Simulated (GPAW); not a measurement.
# The P K excitation threshold of SnP (I4mm) under uniform strain

For each volume the threshold was computed as E(hole, excited electron kept) − E(ground) (GPAW, LDA, 8-atom cell, total energies on 4×4×4 k points, hole spin-paired). The values are raw, 16 eV above the value with the free atom's term for the hole's spin taken off; only their change is used. The threshold is the spectrum's zero, where absorption may be weak, not the visible edge.

| volume | ln(V/V₀) | threshold (eV) |
| --- | --- | --- |
| V × 0.91 | -0.09431 | ? |
| V × 0.94 | -0.06188 | 2146.523 |
| V × 1 | +0.00000 | 2146.402 |
| V × 1.06 | +0.05827 | 2146.274 |

Question: Fit a straight line in ln(V/V₀), give its slope, and predict the threshold at V × 0.91.

The means of the given rows are x̄ = -0.00120 and Ē = 2146.400 eV. Σ(x − x̄)(E − Ē) = -0.01495 and Σ(x − x̄)² = 0.00722, so the slope is -2.07 eV, and the line passes the given rows within 0.005 eV. At x = -0.09431 it gives 2146.400 + (-2.07) × (-0.09311) = 2146.593 eV. The run gives 2146.584 eV, a miss of +0.009 eV over a total move of -0.310 eV. The slope is the clamped-ion volume deformation potential of the Fermi level against the P 1s level, with the hole's relaxation included: the threshold falls by 0.021 eV for 1 % of expansion. The excited electron's band filling changes with volume too and isn't taken out.

Measured cost of this study's runs, whether or not they are used above (GPAW, LDA, SnP, cutoff 430 eV), all on 2 MPI ranks of Arm Neoverse V1, shared host:

| run | atoms | k-mesh | spectrum's k-mesh | empty bands | core hole | wall time |
| --- | --- | --- | --- | --- | --- | --- |
| SCF | 2 | 9×9×9 | – | – | – | 10 s |
| core-level spectrum | 8 | 4×4×4 | 5×5×5 | 107 | XCH | 3.6 min |
| core-level spectrum | 8 | 4×4×4 | 5×5×5 | 98 | XCH | 3.3 min |
| core-level spectrum | 8 | 4×4×4 | 5×5×5 | 101 | XCH | 3.4 min |
| core-level spectrum | 8 | 4×4×4 | 5×5×5 | 113 | XCH | 3.9 min |

[Hosts, paths, dates, database ids (printed as entryN), source tags and the programs' standing remarks are cut or masked in the printed files.]

[Lists of maxima count a maximum above −3 eV only where it reaches 4 % of the highest in the window and stands out from its surroundings by 2 % of it (1.5 % where it reaches 55 %); shoulders and weaker maxima are passed over, and of the rest the first, up to two pre-edge ones and the few strongest are named.]
